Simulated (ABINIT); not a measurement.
Two runs on SnO2 (Cassiterite).

```
Sn O
1.0
     4.73800    0.00000    0.00000
     0.00000    4.73800    0.00000
     0.00000    0.00000    3.18650
Sn O
2 4
Direct
  0.00000 0.00000 0.00000
  0.50000 0.50000 0.50000
  0.30710 0.30710 0.00000
  0.19290 0.80710 0.50000
  0.69290 0.69290 0.00000
  0.80710 0.19290 0.50000
```

The cell and positions come from the Crystallography Open Database and are kept as given unless a step says otherwise.

The first (ABINIT, G0W0 on PBE, norm-conserving files, 2×2×4 mesh, 79 bands, screening to 68.6 eV, Godby-Needs plasmon pole) moved the gap on the mesh from 1.28 eV to 2.71 eV.

Q: What gap does the second give (ABINIT, G0W0 on PBE, norm-conserving files, 2×2×4 mesh, 143 bands, screening to 123.5 eV, Godby-Needs plasmon pole)?

2.64 eV, that is −0.07 eV from the first. More bands and a higher cutoff deepen the correlation part, unequally for the two edges.

The 2×2×4 mesh is coarse for this cell, which bears on the long-range parts of exchange and screening.

The many-body steps are scalar-relativistic: spin-orbit coupling is not in them.

Wall times in the study that this comes from, which may hold more runs than are used here (ABINIT, PBE, SnO2, 6 atoms, cutoff 42 Ha), all on 8 MPI ranks of Arm Neoverse V1, shared host:

| run | k-mesh | bands | screening cutoff | frequencies | wall time |
| --- | --- | --- | --- | --- | --- |
| SCF | 4×4×6 | – | – | – | 38 s |
| states at fixed density | 2×2×4 | 436 | – | – | 7.5 min |
| screening | 2×2×4 | 79 | 2.5 Ha | plasmon pole | 21 s |
| G0W0 self-energy | 2×2×4 | 79 | 2.5 Ha | plasmon pole | 6.7 s |
| screening | 2×2×4 | 143 | 4.5 Ha | plasmon pole | 51 s |
| G0W0 self-energy | 2×2×4 | 143 | 4.5 Ha | plasmon pole | 16 s |

Each time is that of one step. Some steps read the files of earlier runs, which need not all be listed here.

[Paths, hosts, dates, memory and timing lines, banners, echoed tables and standing remarks are left out of the program output.]

[Logs are printed without paths, hosts, clocks, repeated set-up lines and the standing remarks that a program may print on its own settings, such as how far it seeks lower states.]

[Runs of the session that timed out or met a known fault of the program may be left out.]

[Hosts, paths, dates, database ids (printed as entryN), source tags and the programs' standing remarks are cut or masked in the printed files.]

[G0W0 gaps are taken among the corrected bands and points alone; a level outside them can change the order at an edge.]

[Where the unnamed code stands beside ABINIT at settings called matched, ABINIT's density can come from a denser mesh and the files from another edition; pairs whose starting gaps differed by over 0.03 eV were left out, so agreement reads better than it is.]
